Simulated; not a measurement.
# HfN (Fm-3m): energy less the reference against volume, fitted and tested on a withheld row

The database entry behind the starting cell differs from later determinations by our own check (about 0.3 % short), so it need not match the best structure at ambient conditions.

System: HfN (Fm-3m), 1 N and 1 Hf in the cell. From the study “HfN (Fm-3m): zone-centre modes under pressure”.

Method: DFT LDA, scalar-relativistic, plane waves, PAW; PAW set soft_1. Settings shared by all rows: cutoff 420 eV. Spin-orbit coupling is left out, which can matter for the heavy elements here. The runs are without spin polarisation, although the cell has an odd electron count. The PAW files were made for PBE; the program adapts parts of them to the functional of the run, but their partial waves stay those of PBE, an approximation that was not tested in this session. Only the zone centre was solved, so an instability at another wavevector cannot show here.

Each row is one cell with its response, relaxed at fixed volume as far as symmetry leaves anything free; energies are extrapolated to zero smearing, and E0 is that at rest; shape and atoms are relaxed in each cell where symmetry leaves them free; all runs use 16×16×16 k points and Methfessel-Paxton smearing of 0.2 eV.

The table, with one value held back:

| volume (Å³/atom) | energy less the reference (meV/atom) |
| --- | --- |
| 10.035 | 126.2 |
| 10.258 | ? |
| 10.481 | 42.2 |
| 10.704 | 18.1 |
| 10.927 | 4.4 |
| 11.039 | 1.1 |
| 11.15 | 0.0 |
| 11.373 | 4.0 |
| 11.596 | 15.6 |
| 11.819 | 34.1 |

What energy less the reference should the row at volume = 10.258 Å³/atom hold? Fit a suitable law to the other rows.

**Law.** Energy against volume follows the Birch–Murnaghan form, which is a polynomial in the Eulerian strain: third order, a cubic in t = (V/11.039)^(−2/3) − 1. In symbols, E = c0 + c1 t + c2 t² + c3 t³, with energy less the reference in meV/atom.

**Fit.** Least squares on 9 rows gives c0 = 1.0738, c1 = 321.974, c2 = 24001.9 and c3 = 2096.25.

| volume (Å³/atom) | t | computed | fit | computed − fit |
| --- | --- | --- | --- | --- |
| 10.035 | 0.065634 | 126.2 | 126.20 | 0.00 |
| 10.481 | 0.035185 | 42.2 | 42.21 | -0.01 |
| 10.704 | 0.020757 | 18.1 | 18.12 | -0.02 |
| 10.927 | 0.0068216 | 4.4 | 4.39 | 0.01 |
| 11.039 | 0 | 1.1 | 1.07 | 0.03 |
| 11.15 | -0.0066478 | 0.0 | -0.01 | 0.01 |
| 11.373 | -0.019676 | 4.0 | 4.01 | -0.01 |
| 11.596 | -0.032285 | 15.6 | 15.63 | -0.03 |
| 11.819 | -0.044496 | 34.1 | 34.08 | 0.02 |

The slope vanishes at t = -0.006713, so the minimum lies at V = 11.039 × (1 + t)^(−3/2) = 11.15 Å³/atom. There B = V d²E/dV² = (4/9)(1 + t)² (d²E/dt²) / V = 302 GPa.

**Prediction.** At volume = 10.258 Å³/atom, t = 0.050134, so the law predicts 77.81 meV/atom. The computed value is 77.8 meV/atom, within one unit of its last digit of the prediction. The row lies between fitted rows, so this is an interpolation. The miss is of the size of the rounding of the printed values.

Measured cost of this study's runs, whether or not they are used above (LDA, HfN, 2 atoms, cutoff 420 eV), all on 4 threads of AMD EPYC 7B13 (Zen 3), shared host:

| run | k-mesh | runs | wall time |
| --- | --- | --- | --- |
| cell relaxation | 8×8×8 | 1 | 1.7 s |
| cell relaxation | 16×16×16 | 2 | 4.3 to 5 s each |
| DFPT phonons | 16×16×16 | 10 | 14 to 17 s each |
| SCF | 16×16×16 | 9 | 1.3 to 1.8 s each |

[Hosts, paths, dates, database ids (printed as entryN), source tags and the programs' standing remarks are cut or masked in the printed files.]
